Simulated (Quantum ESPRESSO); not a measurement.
# CaF2 (Fm-3m): phonons against volume, part 3 of 8

Aim: how the vibrations of CaF2 shift with volume, and the expansion that follows.

Experimental results on record:
- heat capacity C_P per formula unit 68.7 J/mol/K near room temperature (given in “High-Throughput Prediction of Finite-Temperature Properties using the Quasi-Harmonic Approximation”, 2016, arXiv:1603.06924)

Quantum ESPRESSO 7.5; DFT PBE+D3(BJ), scalar-relativistic, plane waves, GBRV ultrasoft pseudopotentials.

So far. Step 2 (Probe on a coarse mesh): The start is under 0.20 GPa at this level and looks like an insulator or semiconductor on this mesh. Step 3 (Finding the static equilibrium): After the last step pw.x solved the final cell once more on a basis chosen for it, which moves the energy without moving the atoms.

### Step 4. Ground state at this cell

A tight ground state at this cell gives the energy of this member; its pressure is the stress at this cutoff, which can carry an offset from the finite basis.

Input file scf.in:

```
&control
   calculation = 'scf'
   prefix = 'x'
   outdir = './tmp'
   pseudo_dir = './pseudo'
   tprnfor = .true.
   tstress = .true.
/
&system
   ibrav = 0
   nat = 3
   ntyp = 2
   ecutwfc = 45.0
   ecutrho = 270.0
   occupations = 'fixed'
   nbnd = 14
   vdw_corr = 'grimme-d3'
   dftd3_version = 4
   dftd3_threebody = .false.
/
&electrons
   conv_thr = 1.0d-12
   mixing_beta = 0.7
   electron_maxstep = 100
/
ATOMIC_SPECIES
 Ca     40.0780  Ca.upf
 F      18.9984  F.upf
CELL_PARAMETERS angstrom
     0.000000000    2.733752266    2.733752266
     2.733752266    0.000000000    2.733752266
     2.733752266    2.733752266    0.000000000
ATOMIC_POSITIONS crystal
 Ca     0.000000000   0.000000000   0.000000000
 F      0.250000000   0.250000000   0.250000000
 F      0.750000000   0.750000000   0.750000000
K_POINTS automatic
 8 8 8 0 0 0
```

On the command line:

```
OMP_NUM_THREADS=1 mpirun -n 8 pw.x -nk 8 -in scf.in > scf.out
```

The log of the run:

```text
[banner, memory and clock lines left out]
Program PWSCF v.7.5

     Message from routine setup:
     using ibrav=0 with symmetry is DISCOURAGED, use correct ibrav instead

     G-vector sticks info

     bravais-lattice index     =            0
     lattice parameter (alat)  =       7.3059  a.u.
     unit-cell volume          =     275.7427 (a.u.)^3
     number of atoms/cell      =            3
     number of atomic types    =            2
     number of electrons       =        24.00
     number of Kohn-Sham states=           14
     kinetic-energy cutoff     =      45.0000  Ry
     charge density cutoff     =     270.0000  Ry
     scf convergence threshold =      1.0E-12
     mixing beta               =       0.7000
     number of iterations used =            8  plain     mixing
     Exchange-correlation=  SLA  PW   PBX  PBC
                           (   1   4   3   4   0   0   0)

     celldm(1)=   7.305888  celldm(2)=   0.000000  celldm(3)=   0.000000
     celldm(4)=   0.000000  celldm(5)=   0.000000  celldm(6)=   0.000000

     crystal axes: (cart. coord. in units of alat)
               a(1) = (   0.000000   0.707107   0.707107 )
               a(2) = (   0.707107   0.000000   0.707107 )
               a(3) = (   0.707107   0.707107   0.000000 )

     reciprocal axes: (cart. coord. in units 2 pi/alat)
               b(1) = ( -0.707107  0.707107  0.707107 )
               b(2) = (  0.707107 -0.707107  0.707107 )
               b(3) = (  0.707107  0.707107 -0.707107 )

     PseudoPot. # 1 for Ca read from file:
     ./pseudo/Ca.upf
     Pseudo is Ultrasoft + core correction, Zval = 10.0
     Using radial grid of  845 points,  6 beta functions with:
                l(1) =   0
                l(2) =   0
                l(3) =   1
                l(4) =   1
                l(5) =   2
                l(6) =   2
     Q(r) pseudized with  8 coefficients,  rinner =    1.500   1.500   1.500
                                                       1.500   1.500

     PseudoPot. # 2 for F  read from file:
     ./pseudo/F.upf
     Pseudo is Ultrasoft, Zval =  7.0
     Using radial grid of  799 points,  4 beta functions with:
                l(1) =   0
                l(2) =   0
                l(3) =   1
                l(4) =   1
     Q(r) pseudized with  8 coefficients,  rinner =    0.950   0.950   0.950

     atomic species   valence    mass     pseudopotential
     Ca               10.00    40.07800     Ca( 1.00)
     F                 7.00    18.99840     F ( 1.00)

     48 Sym. Ops., with inversion, found

   Cartesian axes

     site n.     atom                  positions (alat units)
         1        Ca     tau(   1) = (   0.0000000   0.0000000   0.0000000  )
         2        F      tau(   2) = (   0.3535534   0.3535534   0.3535534  )
         3        F      tau(   3) = (   1.0606602   1.0606602   1.0606602  )

     DFT-D3 Dispersion Correction (no 3-body):
       Reference C6 values for interpolation:

         atom   Coordination number   C6
         F          0.000            19.38
         F          0.998            14.27
         Ca         0.000          4705.37
         Ca         0.983          3050.38
         Ca         1.935           686.67

       Values used:

         atom   Coordination number  R0_AB[au]  C6      C8
         Ca        16.833            3.877    686.67 103151.01
         F          3.963            2.173     14.27    244.15
         F          3.963            2.173     14.27    244.15

         Molecular C6 ( Ry / a.u.^6 ) =      1058.98

     number of k points=    29
                       cart. coord. in units 2pi/alat
        k(    1) = (   0.0000000   0.0000000   0.0000000), wk =   0.0039062
        k(    2) = (   0.0883883   0.0883883  -0.0883883), wk =   0.0312500
        k(    3) = (   0.1767767   0.1767767  -0.1767767), wk =   0.0312500
        k(    4) = (   0.2651650   0.2651650  -0.2651650), wk =   0.0312500
        k(    5) = (  -0.3535534  -0.3535534   0.3535534), wk =   0.0156250
        k(    6) = (   0.1767767   0.0000000   0.0000000), wk =   0.0234375
        k(    7) = (   0.2651650   0.0883883  -0.0883883), wk =   0.0937500
        k(    8) = (   0.3535534   0.1767767  -0.1767767), wk =   0.0937500
        k(    9) = (  -0.2651650  -0.4419417   0.4419417), wk =   0.0937500
        k(   10) = (  -0.1767767  -0.3535534   0.3535534), wk =   0.0937500
        k(   11) = (  -0.0883883  -0.2651650   0.2651650), wk =   0.0937500
        k(   12) = (   0.0000000  -0.1767767   0.1767767), wk =   0.0468750
        k(   13) = (   0.3535534   0.0000000   0.0000000), wk =   0.0234375
        k(   14) = (   0.4419417   0.0883883  -0.0883883), wk =   0.0937500
        k(   15) = (  -0.1767767  -0.5303301   0.5303301), wk =   0.0937500
        k(   16) = (  -0.0883883  -0.4419417   0.4419417), wk =   0.0937500
[...]
k(   22) = (   0.3535534   0.1767767   0.0000000), wk =   0.0937500
        k(   23) = (  -0.2651650  -0.4419417   0.6187184), wk =   0.1875000
        k(   24) = (  -0.1767767  -0.3535534   0.5303301), wk =   0.0937500
        k(   25) = (  -0.1767767  -0.5303301   0.7071068), wk =   0.0937500
        k(   26) = (  -0.0883883  -0.4419417   0.6187184), wk =   0.1875000
        k(   27) = (   0.0000000  -0.3535534   0.5303301), wk =   0.0937500
        k(   28) = (  -0.7071068   0.1767767  -0.0000000), wk =   0.0468750
        k(   29) = (  -0.7071068   0.3535534   0.0000000), wk =   0.0234375

     Dense  grid:    20539 G-vectors     FFT dimensions: (  40,  40,  40)

     Smooth grid:    11191 G-vectors     FFT dimensions: (  32,  32,  32)

     Check: negative core charge=   -0.000001

     Initial potential from superposition of free atoms

     starting charge      23.9945, renormalised to      24.0000
     Starting wfcs are   18 randomized atomic wfcs

     per-process dynamical memory:    27.1 Mb

     Self-consistent Calculation

     iteration #  1     ecut=    45.00 Ry     beta= 0.70
     Davidson diagonalization with overlap
     ethr =  1.00E-02,  avg # of iterations =  1.9

     total energy              =    -172.59039107 Ry
     estimated scf accuracy    <       0.34556163 Ry

     iteration #  2     ecut=    45.00 Ry     beta= 0.70
     Davidson diagonalization with overlap
     ethr =  1.44E-03,  avg # of iterations =  3.0

     total energy              =    -172.66735961 Ry
     estimated scf accuracy    <       0.37147378 Ry

     iteration #  3     ecut=    45.00 Ry     beta= 0.70
     Davidson diagonalization with overlap
     ethr =  1.44E-03,  avg # of iterations =  2.0

     total energy              =    -172.74220630 Ry
[...]
Davidson diagonalization with overlap
     ethr =  8.45E-08,  avg # of iterations =  2.4

     total energy              =    -172.74381352 Ry
     estimated scf accuracy    <       0.00000017 Ry

     iteration #  8     ecut=    45.00 Ry     beta= 0.70
     Davidson diagonalization with overlap
     ethr =  7.11E-10,  avg # of iterations =  3.8

     total energy              =    -172.74381358 Ry
     estimated scf accuracy    <       0.00000010 Ry

     iteration #  9     ecut=    45.00 Ry     beta= 0.70
     Davidson diagonalization with overlap
     ethr =  4.07E-10,  avg # of iterations =  2.3

     total energy              =    -172.74381361 Ry
     estimated scf accuracy    <          3.7E-09 Ry

     iteration # 10     ecut=    45.00 Ry     beta= 0.70
     Davidson diagonalization with overlap
     ethr =  1.54E-11,  avg # of iterations =  2.0

     total energy              =    -172.74381361 Ry
     estimated scf accuracy    <          1.6E-09 Ry

     iteration # 11     ecut=    45.00 Ry     beta= 0.70
     Davidson diagonalization with overlap
     ethr =  6.83E-12,  avg # of iterations =  2.2

     total energy              =    -172.74381361 Ry
     estimated scf accuracy    <          1.4E-11 Ry

     iteration # 12     ecut=    45.00 Ry     beta= 0.70
     Davidson diagonalization with overlap
     ethr =  1.00E-13,  avg # of iterations =  3.2

     total energy              =    -172.74381361 Ry
     estimated scf accuracy    <          2.5E-12 Ry

     iteration # 13     ecut=    45.00 Ry     beta= 0.70
     Davidson diagonalization with overlap
     ethr =  1.00E-13,  avg # of iterations =  1.4

     End of self-consistent calculation

          k = 0.0000 0.0000 0.0000 (  1411 PWs)   bands (ev):

   -32.7195 -16.5804 -15.8158 -13.6533 -13.6533 -13.6533   1.2462   1.2462
     1.2462   3.0858   3.0858   3.0858  10.6134  12.4967

          k = 0.0884 0.0884-0.0884 (  1411 PWs)   bands (ev):

   -32.7147 -16.6202 -15.8548 -13.6593 -13.6593 -13.5850   1.3158   1.3158
     1.3718   2.9065   3.0148   3.0148  11.0125  12.5290

          k = 0.1768 0.1768-0.1768 (  1396 PWs)   bands (ev):

   -32.7032 -16.6873 -15.9813 -13.6738 -13.6738 -13.4133   1.4989   1.4989
     1.6694   2.5302   2.8338   2.8338  11.9159  12.6059

          k = 0.2652 0.2652-0.2652 (  1419 PWs)   bands (ev):

   -32.6917 -16.7123 -16.1504 -13.6882 -13.6882 -13.2363   1.7214   1.7214
     1.9551   2.2138   2.6207   2.6207  12.6807  12.6807

          k =-0.3536-0.3536 0.3536 (  1404 PWs)   bands (ev):

   -32.6869 -16.7053 -16.2372 -13.6941 -13.6941 -13.1621   1.8411   1.8411
     2.0585   2.1069   2.5071   2.5071  12.7108  12.7109

          k = 0.1768 0.0000 0.0000 (  1411 PWs)   bands (ev):

   -32.7131 -16.6368 -15.8614 -13.6683 -13.6683 -13.5511   1.2924   1.2924
     1.5135   2.6476   3.0950   3.0950  11.1441  12.4557

          k = 0.2652 0.0884-0.0884 (  1400 PWs)   bands (ev):

   -32.7039 -16.6978 -15.9526 -13.6848 -13.6634 -13.4280   1.3974   1.4066
     1.8414   2.2313   2.9974   3.0287  11.8285  12.4992

          k = 0.3536 0.1768-0.1768 (  1408 PWs)   bands (ev):

   -32.6923 -16.7224 -16.1280 -13.6992 -13.6374 -13.2855   1.5639   1.5865
     1.8918   2.2231   2.8002   2.8441  12.2171  12.8104

          k =-0.2652-0.4419 0.4419 (  1416 PWs)   bands (ev):

   -32.6853 -16.6891 -16.2877 -13.7031 -13.6193 -13.1990   1.5775   1.8021
     1.8034   2.4525   2.5939   2.7026  12.3463  12.8018

          k =-0.1768-0.3536 0.3536 (  1411 PWs)   bands (ev):

   -32.6869 -16.6881 -16.2648 -13.6942 -13.6163 -13.2292   1.4873   1.9084
     1.9246   2.3120   2.4147   2.8721  12.3638  12.7169

          k =-0.0884-0.2652 0.2652 (  1398 PWs)   bands (ev):

   -32.6962 -16.7045 -16.0876 -13.6778 -13.6300 -13.3580   1.3855   1.7364
     1.9897   2.1794   2.5553   3.0408  12.1954  12.6045

          k = 0.0000-0.1768 0.1768 (  1392 PWs)   bands (ev):

   -32.7077 -16.6672 -15.9254 -13.6632 -13.6559 -13.4984   1.3110   1.4786
     1.6184   2.5732   2.8098   3.1053  11.5619  12.5264

          k = 0.3536 0.0000 0.0000 (  1387 PWs)   bands (ev):

   -32.6978 -16.7603 -15.9692 -13.7043 -13.7043 -13.3135   1.4271   1.4271
     1.7340   2.2047   3.0879   3.0879  11.9409  12.8003

          k = 0.4419 0.0884-0.0884 (  1408 PWs)   bands (ev):

   -32.6885 -16.7947 -16.0874 -13.7208 -13.6742 -13.2095   1.3406   1.5466
     1.5543   2.6106   2.9965   3.0006  11.8718  13.0468

          k =-0.1768-0.5303 0.5303 (  1406 PWs)   bands (ev):

   -32.6815 -16.7340 -16.2929 -13.7247 -13.5675 -13.1917   1.1738   1.6178
     1.7434   2.7715   2.8572   2.9384  11.8849  13.0350

          k =-0.0884-0.4419 0.4419 (  1413 PWs)   bands (ev):

   -32.6808 -16.6054 -16.4583 -13.7138 -13.4594 -13.2760   1.1991   1.6523
     1.9762   2.4483   2.7077   3.0913  11.9731  12.8983

          k = 0.0000-0.3536 0.3536 (  1414 PWs)   bands (ev):

[...]
k = 0.5303-0.0000 0.0000 (  1399 PWs)   bands (ev):

[...]
k =-0.0884-0.6187 0.6187 (  1400 PWs)   bands (ev):

[...]
k = 0.0000-0.5303 0.5303 (  1408 PWs)   bands (ev):

[...]
k =-0.7071 0.0000 0.0000 (  1388 PWs)   bands (ev):

[...]
k = 0.3536 0.1768 0.0000 (  1395 PWs)   bands (ev):

   -32.6946 -16.7344 -16.0721 -13.6950 -13.6323 -13.3302   1.3754   1.6331
[...]
k =-0.2652-0.4419 0.6187 (  1403 PWs)   bands (ev):

   -32.6853 -16.7035 -16.2732 -13.7112 -13.5427 -13.2671   1.3831   1.5351
[...]
k =-0.1768-0.3536 0.5303 (  1408 PWs)   bands (ev):

   -32.6815 -16.6377 -16.4116 -13.7185 -13.4969 -13.2462   1.3887   1.4451
[...]
k =-0.1768-0.5303 0.7071 (  1421 PWs)   bands (ev):

   -32.6815 -16.7943 -16.2095 -13.7377 -13.6159 -13.1534   1.0727   1.4869
     1.7883   2.7886   2.9590   3.0620  11.7569  13.1225

          k =-0.0884-0.4419 0.6187 (  1410 PWs)   bands (ev):

   -32.6777 -16.6891 -16.4083 -13.7440 -13.4729 -13.2087   1.0438   1.4090
     2.0241   2.5466   3.0146   3.1608  11.7844  13.0723

          k = 0.0000-0.3536 0.5303 (  1400 PWs)   bands (ev):

   -32.6793 -16.5971 -16.4902 -13.7318 -13.3638 -13.3350   1.2021   1.3711
     2.2519   2.2581   2.9073   3.1465  11.8827  12.9528

          k =-0.7071 0.1768-0.0000 (  1406 PWs)   bands (ev):

   -32.6761 -16.8173 -16.2642 -13.7563 -13.6108 -13.0797   0.7943   1.5383
     1.8683   2.7744   3.0168   3.3028  11.5995  12.9388

          k =-0.7071 0.3536 0.0000 (  1424 PWs)   bands (ev):

   -32.6761 -16.5655 -16.5655 -13.7574 -13.3196 -13.3196   1.0974   1.2195
     2.3032   2.3032   3.0651   3.2512  11.7781  13.0720

     highest occupied, lowest unoccupied level (ev):     3.3410   10.6134

!    total energy              =    -172.74381361 Ry
     estimated scf accuracy    <          3.3E-13 Ry

     The total energy is the sum of the following terms:
     one-electron contribution =     -68.46623574 Ry
     hartree contribution      =      46.55140440 Ry
     xc contribution           =     -30.86345783 Ry
     ewald contribution        =    -119.93111236 Ry
     DFT-D3 Dispersion         =      -0.03441208 Ry

     convergence has been achieved in  13 iterations

     Forces acting on atoms (cartesian axes, Ry/au):

     atom    1 type  1   force =    -0.00000000   -0.00000000   -0.00000000
     atom    2 type  2   force =     0.00000000    0.00000000    0.00000000
     atom    3 type  2   force =    -0.00000000    0.00000000    0.00000000

     Total force =     0.000000     Total SCF correction =     0.000000

     Computing stress (Cartesian axis) and pressure

          total   stress  (Ry/bohr**3)                   (kbar)     P=        0.01
   0.00000008   0.00000000  -0.00000000            0.01        0.00       -0.00
  -0.00000000   0.00000008  -0.00000000           -0.00        0.01       -0.00
  -0.00000000  -0.00000000   0.00000008           -0.00       -0.00        0.01

     XML data file, charge density, pseudopotentials, collected wavefunctions
```

Elapsed: 2.7 s, on 8 MPI ranks of Arm Neoverse V2, shared host.

On a basis chosen for the relaxed cell the pressure is 0.001 GPa, small enough for phonons.

(Part 3 of 8 ends here.)

[Logs are printed without paths, hosts, clocks, repeated set-up lines and the standing remarks that a program may print on its own settings, such as how far it seeks lower states.]

[Hosts, paths, dates, database ids (printed as entryN), source tags and the programs' standing remarks are cut or masked in the printed files.]

[A step with changed settings may run another functional than the one named; its input shows which.]

[Of the runs on displaced cells, only some may be shown.]
